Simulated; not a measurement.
# ZnF2 (P4_2/mnm) as a reference phase

Aim: the relaxed structure and energy per atom of ZnF2 (P4_2/mnm), a reference for formation energies.

Main program and level: unnamed code; plane-wave PAW DFT, PBEsol; relaxation of a reference phase for chemical potentials; PAW set soft_1.

### Step 1. The structure

The structure is tetragonal, space group P4_2/mnm (No. 136). Conventional cell: a = 4.703 Å, b = 4.703 Å, c = 3.133 Å, α = 90.00°, β = 90.00°, γ = 90.00°. Nearest to Zn lie 6 F at 2.02 to 2.04 Å. F has 3 Zn at 2.02 to 2.04 Å nearest. Farther neighbours and most contacts between anions are not listed.

### Step 2. Reference phase

Lattice and positions are set free, within the symmetry that the program keeps.

Input file pbesol/input.yaml:

```yaml
crystal:
  lattice:
    - [4.7029442, 0.0, 0.0]
    - [0.0, 4.7029442, 0.0]
    - [0.0, 0.0, 3.1328902]
  atoms:
    - { symbol: Zn, position: [0.5, 0.5, 0.5] }
    - { symbol: Zn, position: [0.0, 0.0, 0.0] }
    - { symbol: F, position: [0.69686162, 0.69686162, 0.0] }
    - { symbol: F, position: [0.80313838, 0.19686162, 0.5] }
    - { symbol: F, position: [0.30313838, 0.30313838, 0.0] }
    - { symbol: F, position: [0.19686162, 0.80313838, 0.5] }
basis:
  ecutwfc: 420
  xc_grid: 2
hamiltonian:
  xc: pbesol
  pseudopotentials: { kind: paw, paw: { folder: soft_1 }, xc_functional: pbe }
kpoints:
  mp_grid: { grid: [6, 6, 9] }
scf:
  occupations: { method: fermi_dirac, width: 0.01 }
  max_iter: 150
output:
  forces: true
  stress: true
relax:
  f_tol: 0.01
  max_steps: 60
  cell: {}
checkpoint:
  write: "../pbesol.run"
  compress: false
  write_wavefunctions: false
  write_every: 100000
```

Command:

```bash
$ dft run input.yaml --threads 4 --pin off --max-ram 7536MiB --backend cpu --events-out ev --progress --plain --runs-dir out
```

Numbers of over 12 decimals in the logs are rounded to 6 here.

What it wrote:

```text
[... repeated set-up lines and file paths are left out, and long positions are rounded to six places ...]
Engine: dft, aarch64-unknown-linux-gnu
Pseudopotentials: kind: paw
Pseudopotential: Zn, paw, valence charge 12, recommended cutoff 420 eV (normal), soft_1/Zn.paw
Pseudopotential: F, paw, valence charge 7, recommended cutoff 420 eV (normal), soft_1/F.paw
Functional definition: PBEsol
  exchange = pbesol_x
  correlation = pbesol_c
Crystal: 6 atoms, lattice volume = 69.292 Å³
Basis set: ecut = 420 eV, 1379 PW (Γ), exchange–correlation on 64×64×48 points (8 copies of the dense FFT grid, shifted against one another)
Bands: 32, of which v1, the nominal top of the filled ones, is band 26 counted from 1 (25 counted from 0)
Symmetry: 16 space group operations
Space group: P42/mnm (ITA 136), of the structure as read, at distance tolerance 4.1e-5 Å
k-points: 50 of 324
Non-local potential: Zn, projectors of the file, l = 0: 2, l = 1: 2, l = 2: 3, l = 3: 1
Non-local potential: F, projectors of the file, l = 0: 2, l = 1: 2, l = 2: 1
PAW form: soft (Blöchl's): semilocal exchange-correlation on the pseudo side does not see the compensation charge
PAW frozen core: Zn, regenerated for the run's functional, and the local potential with it (the file was generated under x = pbe(κ = 0.804, μ = 0.219515), c = pbe(β = 0.066725))
PAW frozen core: F, regenerated for the run's functional, and the local potential with it (the file was generated under x = pbe(κ = 0.804, μ = 0.219515), c = pbe(β = 0.066725))
PAW one-centre angular grid: Zn, 590 points (default); XC on 64 Gauss nodes
PAW one-centre angular grid: F, 110 points (default); XC on 64 Gauss nodes
Initial density: superposition of atomic densities (chi_scale 0.1, normalization cell, long waves kept (reshape's long-wave potential 0.02 eV rms))
Initial wavefunctions: pseudopotential atomic-orbital guess
Functional: x = pbesol(κ = 0.804, μ = 0.123457), c = pbesol(β = 0.046)
SCF iter   1: F=—  HF=-9772.997614 eV  |F-HF|=—  |Δ(HF+E_count)|=         —  Δρ=2.08e-1  dr2=1.85e1  ethr=3.10e-3  ⟨swp⟩=6.0  Hψ=7002  notcnv=0
preconditioner: auto → Resta (q_TF=auto, 2.601 Å⁻¹)  ε∞=4.3  [insulator: Δε(μ)=2.466 eV  Ē_g=17.628 eV  σ=0.010 eV  W_gap=1.00  n_scr=18 (ndim 8)  ℏωp=32.2 eV  f_vac=0.067  D(μ)=0.00/eV (n_scr^D=0)  ε∞_Penn≈4.3]
SCF iter   2: F=—  HF=-9766.818621 eV  |F-HF|=—  |Δ(HF+E_count)|=    6.18e0  Δρ=4.26e-2  dr2=9.12e-1  ethr=3.10e-3  ⟨swp⟩=3.0  Hψ=4461  notcnv=0  defer=91
SCF iter   3: F=—  HF=-9766.240926 eV  |F-HF|=—  |Δ(HF+E_count)|=   5.78e-1  Δρ=2.49e-2  dr2=4.24e-1  ethr=1.75e-3  ⟨swp⟩=2.0  Hψ=3303  notcnv=0  defer=91
SCF iter   4: F=—  HF=-9766.146124 eV  |F-HF|=—  |Δ(HF+E_count)|=   9.48e-2  Δρ=9.37e-3  dr2=2.53e-2  ethr=8.16e-4  ⟨swp⟩=3.0  Hψ=3041  notcnv=0  defer=91
SCF iter   5: F=—  HF=-9766.182045 eV  |F-HF|=—  |Δ(HF+E_count)|=   3.59e-2  Δρ=7.41e-3  dr2=2.42e-2  ethr=4.87e-5  ⟨swp⟩=3.0  Hψ=3422  notcnv=0  defer=91
SCF iter   6: F=—  HF=-9766.176525 eV  |F-HF|=—  |Δ(HF+E_count)|=   5.52e-3  Δρ=2.00e-3  dr2=1.85e-3  ethr=4.66e-5  ⟨swp⟩=2.8  Hψ=2889  notcnv=0  defer=91
SCF iter   7: F=—  HF=-9766.176244 eV  |F-HF|=—  |Δ(HF+E_count)|=   2.81e-4  Δρ=3.83e-4  dr2=7.24e-5  ethr=3.56e-6  ⟨swp⟩=2.0  Hψ=2818  notcnv=0  defer=91
SCF iter   8: F=—  HF=-9766.176303 eV  |F-HF|=—  |Δ(HF+E_count)|=   5.85e-5  Δρ=7.88e-5  dr2=3.05e-6  ethr=1.39e-7  ⟨swp⟩=2.0  Hψ=2763  notcnv=0  defer=91
SCF iter   9: F=—  HF=-9766.176305 eV  |F-HF|=—  |Δ(HF+E_count)|=   2.13e-6  Δρ=1.79e-5  dr2=1.31e-7  ethr=5.87e-9  ⟨swp⟩=2.0  Hψ=2468  notcnv=0  defer=91
SCF iter  10: F=-9766.176305 eV  HF=-9766.176305 eV  |F-HF|=1.24e-9  |Δ(HF+E_count)|=   5.01e-8  Δρ=9.52e-7  dr2=5.19e-10  ethr=1.92e-10  ⟨swp⟩=4.0  Hψ=5541  notcnv=0
SCF 1 converged in 10 iterations: F = -9766.176305 eV  dr2 = 5.19e-10
  greatest PAW one-centre occupation: 0.996 electrons in one spin orbital (limit 2), on the Zn atom at site 0 (counted from 0), in its partial waves of l = 2
relax step   1: F+E_penalty+E_count = -9766.17630477 eV  Δ(F+E_penalty+E_count) = +0.000e0 eV  max|allowed force component| = 2.235e-2 eV/Å  Δτ_max = 0.0000 Å  P = +0.497 GPa  Ω = 69.292 Å³  (10 SCF iters, dr2 threshold 1.00e-7 eV, accepted)
[... the SCF cycles and remarks between the steps are left out from here to the last step ...]
relax step   2: F+E_penalty+E_count = -9766.17623839 eV  Δ(F+E_penalty+E_count) = +6.639e-5 eV  max|allowed force component| = 2.057e-2 eV/Å  Δτ_max = 0.0007 Å  P = +0.248 GPa  Ω = 69.442 Å³  energy of the carried Pulay correction = -5.423e-4 eV  (4 SCF iters, dr2 threshold 6.00e-7 eV, accepted)
relax step   3: F+E_penalty+E_count = -9766.17590579 eV  Δ(F+E_penalty+E_count) = +3.326e-4 eV  max|allowed force component| = 1.038e-2 eV/Å  Δτ_max = 0.0024 Å  P = -0.070 GPa  Ω = 69.655 Å³  energy of the carried Pulay correction = -1.316e-3 eV  (5 SCF iters, dr2 threshold 2.93e-7 eV, accepted)
relax step   4: F+E_penalty+E_count = -9766.17604586 eV  Δ(F+E_penalty+E_count) = -1.401e-4 eV  max|allowed force component| = 1.139e-3 eV/Å  Δτ_max = 0.0021 Å  P = +0.001 GPa  Ω = 69.632 Å³  energy of the carried Pulay correction = -1.234e-3 eV  (4 SCF iters, dr2 threshold 8.92e-8 eV, accepted)
relax step   5: F+E_penalty+E_count = -9766.17603878 eV  Δ(F+E_penalty+E_count) = +7.084e-6 eV  max|allowed force component| = 2.996e-5 eV/Å  Δτ_max = 0.0003 Å  P = +0.004 GPa  Ω = 69.646 Å³  energy of the carried Pulay correction = -1.283e-3 eV  (4 SCF iters, dr2 threshold 2.61e-8 eV, accepted)
Initial wavefunctions: pseudopotential atomic-orbital guess (no wavefunctions were taken with the density)
iter 1 solved again at ethr=3.62e-7 eV; its pass at ethr=3.10e-3 eV (dr2=1.88e-4 eV) is discarded
SCF iter   1: F=—  HF=-9766.177230 eV  |F-HF|=—  |Δ(HF+E_count)|=         —  Δρ=1.52e-4  dr2=7.61e-7  ethr=3.62e-7  ⟨swp⟩=3.1  Hψ=12120  notcnv=0
SCF iter   2: F=—  HF=-9766.177353 eV  |F-HF|=—  |Δ(HF+E_count)|=   1.22e-4  Δρ=7.98e-5  dr2=4.31e-7  ethr=1.46e-9  ⟨swp⟩=2.0  Hψ=2786  notcnv=0
SCF iter   3: F=—  HF=-9766.177390 eV  |F-HF|=—  |Δ(HF+E_count)|=   3.78e-5  Δρ=1.97e-5  dr2=2.90e-8  ethr=8.29e-10  ⟨swp⟩=2.0  Hψ=2618  notcnv=0
SCF iter   4: F=—  HF=-9766.177392 eV  |F-HF|=—  |Δ(HF+E_count)|=   1.93e-6  Δρ=2.78e-6  dr2=1.81e-9  ethr=5.58e-11  ⟨swp⟩=2.0  Hψ=2700  notcnv=0
SCF iter   5: F=—  HF=-9766.177392 eV  |F-HF|=—  |Δ(HF+E_count)|=   2.05e-8  Δρ=1.19e-6  dr2=3.39e-10  ethr=3.48e-12  ⟨swp⟩=2.0  Hψ=2704  notcnv=0
SCF iter   6: F=-9766.177392 eV  HF=-9766.177392 eV  |F-HF|=2.56e-9  |Δ(HF+E_count)|=   1.54e-9  Δρ=6.44e-7  dr2=4.81e-11  ethr=1.00e-12  ⟨swp⟩=3.0  Hψ=6941  notcnv=0
SCF 6 converged in 6 iterations: F = -9766.177392 eV  dr2 = 4.81e-11
relax step   6: F+E_penalty+E_count = -9766.17739230 eV  Δ(F+E_penalty+E_count) = -1.354e-3 eV  max|allowed force component| = 1.880e-5 eV/Å  Δτ_max = 0.0000 Å  P = +0.036 GPa  Ω = 69.646 Å³  stress off target by 4.71e-2 GPa  SCF on the basis re-selected at this cell (its energy is not comparable with the rows above)  (6 SCF iters)
basis re-selected at this cell: Δ(F+E_penalty+E_count) = -1.354e-3 eV, ΔP = +0.032 GPa vs the last step (what re-selecting the basis moved, of the pressure what is left beyond the Pulay correction that the steps carried, after the strain that the cell walked [...]
SCF converged after 6 iterations
Free energy (F): -9766.177392 eV
Harris-Foulkes:  -9766.177392 eV  (|F-HF|=2.56e-9)
Internal energy: -9766.177392 eV  (E = F + TS)
E sigma→0 (E₀):  -9766.177392 eV
Fermi energy:    5.241325 eV
--- Per-component energies (eV) ---
  E_band       = -112.253478
  E_kinetic    = 1079.092811
  E_local      = -6232.348705  (includes V_loc(G=0)·N_el)
  E_nonlocal   = 2011.968748
  E_hartree    = 2331.949454
  E_xc         = -454.853993
  E_vxc        = -489.126764  (∫ρ·V_xc dr)
  E_paw        = -4522.631029  (= ΣΔE_a)
  E_vpaw       = -1145.741094  (= ΣTr[D̂ρ^β])
  E_aug_tail   = 0.002218  (compensation charges beyond the density's cutoff)
  E_ewald      = -3981.121379
  E_core_change = 1.764482  (= ΣΔE_core)
  E_smearing   = -0.000000  (= −TS)
  E_closure    = 0.000000  (closes the sum)
  Σ components = -9766.177392   (vs F -9766.177392, Δ=0.00e0)
--- Forces (eV/Å), atoms counted from 1 ---
  atom   1  Zn    -0.00000000    -0.00000000    -0.00000000
  atom   2  Zn    -0.00000000     0.00000000     0.00000000
  atom   3  F     -0.00001880    -0.00001880     0.00000000
  atom   4  F      0.00001880    -0.00001880     0.00000000
  atom   5  F      0.00001880     0.00001880    -0.00000000
  atom   6  F     -0.00001880     0.00001880    -0.00000000
  max |Σ_I F_I| component: 1.30e-18 eV/Å
--- Stress (GPa, compression-positive) ---
        0.047080      -0.000000      -0.000000
       -0.000000       0.047080       0.000000
       -0.000000       0.000000       0.013731
  P = ⅓ Tr σ = 0.0360 GPa (0.360 kbar)
--- Relaxed structure (5 steps of the walk, 5 accepted, 1 SCFs on fresh bases) ---
  F+E_penalty+E_count = -9766.17739230 eV   max|allowed force component| = 1.880e-5 eV/Å   (the final SCF, on the basis selected at the relaxed cell)
  cell:  # Å, volume = 69.6462 Å³
    - [4.717389, 0, 0]
    - [0, 4.717389, 0]
    - [0, 0, 3.129637]
  atoms:
    - { symbol: Zn, position: [0.500000, 0.500000, 0.5] }
    - { symbol: Zn, position: [0, 0, 0] }
    - { symbol: F, position: [0.696137, 0.696137, 0] }
    - { symbol: F, position: [0.803863, 0.196137, 0.5] }
    - { symbol: F, position: [0.303863, 0.303863, 0] }
    - { symbol: F, position: [0.196137, 0.803863, 0.5] }
```

Wall time 6.7 s (4 threads of Arm Neoverse V2, shared host); peak memory 0.42 GiB.

The steps of the relaxation:

```
step  energy less that of the first step (eV)  largest force component (eV/Å)  pressure (GPa)  volume (Å³)
   1                                   0.0000                          0.0223            0.50        69.29
   2                                   0.0001                          0.0206            0.25        69.44
   3                                   0.0004                          0.0104           -0.07        69.66
   4                                   0.0003                          0.0011            0.00        69.63
   5                                   0.0003                          0.0000            0.00        69.65
  6*                                  -0.0011                          0.0000            0.04        69.65
```

Relaxation steps marked * repeat the geometry before them on a plane-wave basis chosen anew for their cell, so energy and pressure can jump there.

Forces are held to the 16 operations that the run works with; a distortion that breaks them can't arise in this run.

| conventional cell, symmetrised | before | after | change |
| --- | --- | --- | --- |
| a (Å) | 4.703 | 4.717 | +0.3 % |
| b (Å) | 4.703 | 4.717 | +0.3 % |
| c (Å) | 3.133 | 3.130 | -0.1 % |
| volume (Å³/atom) | 11.55 | 11.61 | +0.5 % |

Final coordinates:

```xyz
6
Lattice="4.7174 0.0000 0.0000 0.0000 4.7174 0.0000 0.0000 0.0000 3.1296" Properties=species:S:1:pos:R:3 pbc="T T T"
Zn    2.3587    2.3587    1.5648
Zn    0.0000    0.0000    0.0000
F     3.2839    3.2839    0.0000
F     3.7921    0.9253    1.5648
F     1.4334    1.4334    0.0000
F     0.9253    3.7921    1.5648
```

This step gave:

* energy per atom on the program's zero: -1627.6962 eV

### Step 3. Results

| Property | Result |
| --- | --- |
| formation energy from Zn (hcp) and F (F2 molecule) | -2.294 eV/atom |
| volume per atom, start and end | 11.55 and 11.61 Å³ |
| cell vectors at the end, lengths | 4.717, 4.717, 3.130 Å |

**Reading.** The cell grew by 0.5 % in volume. The energy per atom is on the program's own zero and has a meaning only in differences between runs alike.

[Logs are printed without paths, hosts, clocks, repeated set-up lines and the standing remarks that a program may print on its own settings, such as how far it seeks lower states.]

[Elemental Th, Pa, Ac and Ra were run at their measured lattice, without relaxation.]

[Hosts, paths, dates, database ids (printed as entryN), source tags and the programs' standing remarks are cut or masked in the printed files.]
